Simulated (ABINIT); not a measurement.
LiHF2 (R-3m), treated twice.

```
Li H F
1.0
     1.46698    0.84696    4.36669
    -1.46698    0.84696    4.36669
     0.00000   -1.69393    4.36669
Li H F
1 1 2
Direct
  0.00000 0.00000 0.00000
  0.50000 0.50000 0.50000
  0.41330 0.41330 0.41330
  0.58670 0.58670 0.58670
```

The cell and positions are those that the Materials Project relaxed with its own functionals (PBE, PBE+U or r2SCAN), kept fixed.

The first (ABINIT, G0W0 on LDA, norm-conserving files, 4×4×4 mesh, 30 bands, screening to 106.1 eV, Godby-Needs plasmon pole) moved the gap on the mesh from 8.10 eV to 13.01 eV.

Question: What gap does the second give (ABINIT, evGW on LDA, norm-conserving files, 4×4×4 mesh, 30 bands, screening to 106.1 eV, Godby-Needs plasmon pole, carried to self-consistency)?

14.73 eV, that is +1.73 eV from the first. Updating W too weakens the screening and widens the gap further.

In the updated screening the q = 0 part is built from Kohn-Sham bands under a rigid shift, the other q from the quasiparticle levels.

Measured cost of this study's runs, whether or not they are used above (ABINIT, LDA, LiHF2, 4 atoms, cutoff 36 Ha), all on 4 MPI ranks of Intel Xeon Platinum 8488C (Sapphire Rapids), shared host:

| run | k-mesh | bands | screening cutoff | frequencies | runs | wall time |
| --- | --- | --- | --- | --- | --- | --- |
| SCF | 8×8×8 | – | – | – | 1 | 25 s |
| states at fixed density | 4×4×4 | 34 | – | – | 1 | 6.5 s |
| screening | 4×4×4 | 30 | 3.9 Ha | plasmon pole | 1 | 11 s |
| G0W0 self-energy | 4×4×4 | 30 | 3.9 Ha | plasmon pole | 1 | 3.1 s |
| screening, one cycle | 4×4×4 | 30 | 3.9 Ha | plasmon pole | 8 | 2.6 to 11 s each |
| evGW self-energy, one cycle | 4×4×4 | 30 | 3.9 Ha | plasmon pole | 4 | 54 to 55 s each |

Each time is that of one step. Some steps read the files of earlier runs, which need not all be listed here.

[Paths, hosts, dates, memory and timing lines, banners, echoed tables and standing remarks are left out of the program output.]

[Logs are printed without paths, hosts, clocks, repeated set-up lines and the standing remarks that a program may print on its own settings, such as how far it seeks lower states.]

[Runs of the session that timed out or met a known fault of the program may be left out.]

[Hosts, paths, dates, database ids (printed as entryN), source tags and the programs' standing remarks are cut or masked in the printed files.]

[G0W0 gaps are taken among the corrected bands and points alone; a level outside them can change the order at an edge.]

[Where the unnamed code stands beside ABINIT at settings called matched, ABINIT's density can come from a denser mesh and the files from another edition; pairs whose starting gaps differed by over 0.03 eV were left out, so agreement reads better than it is.]
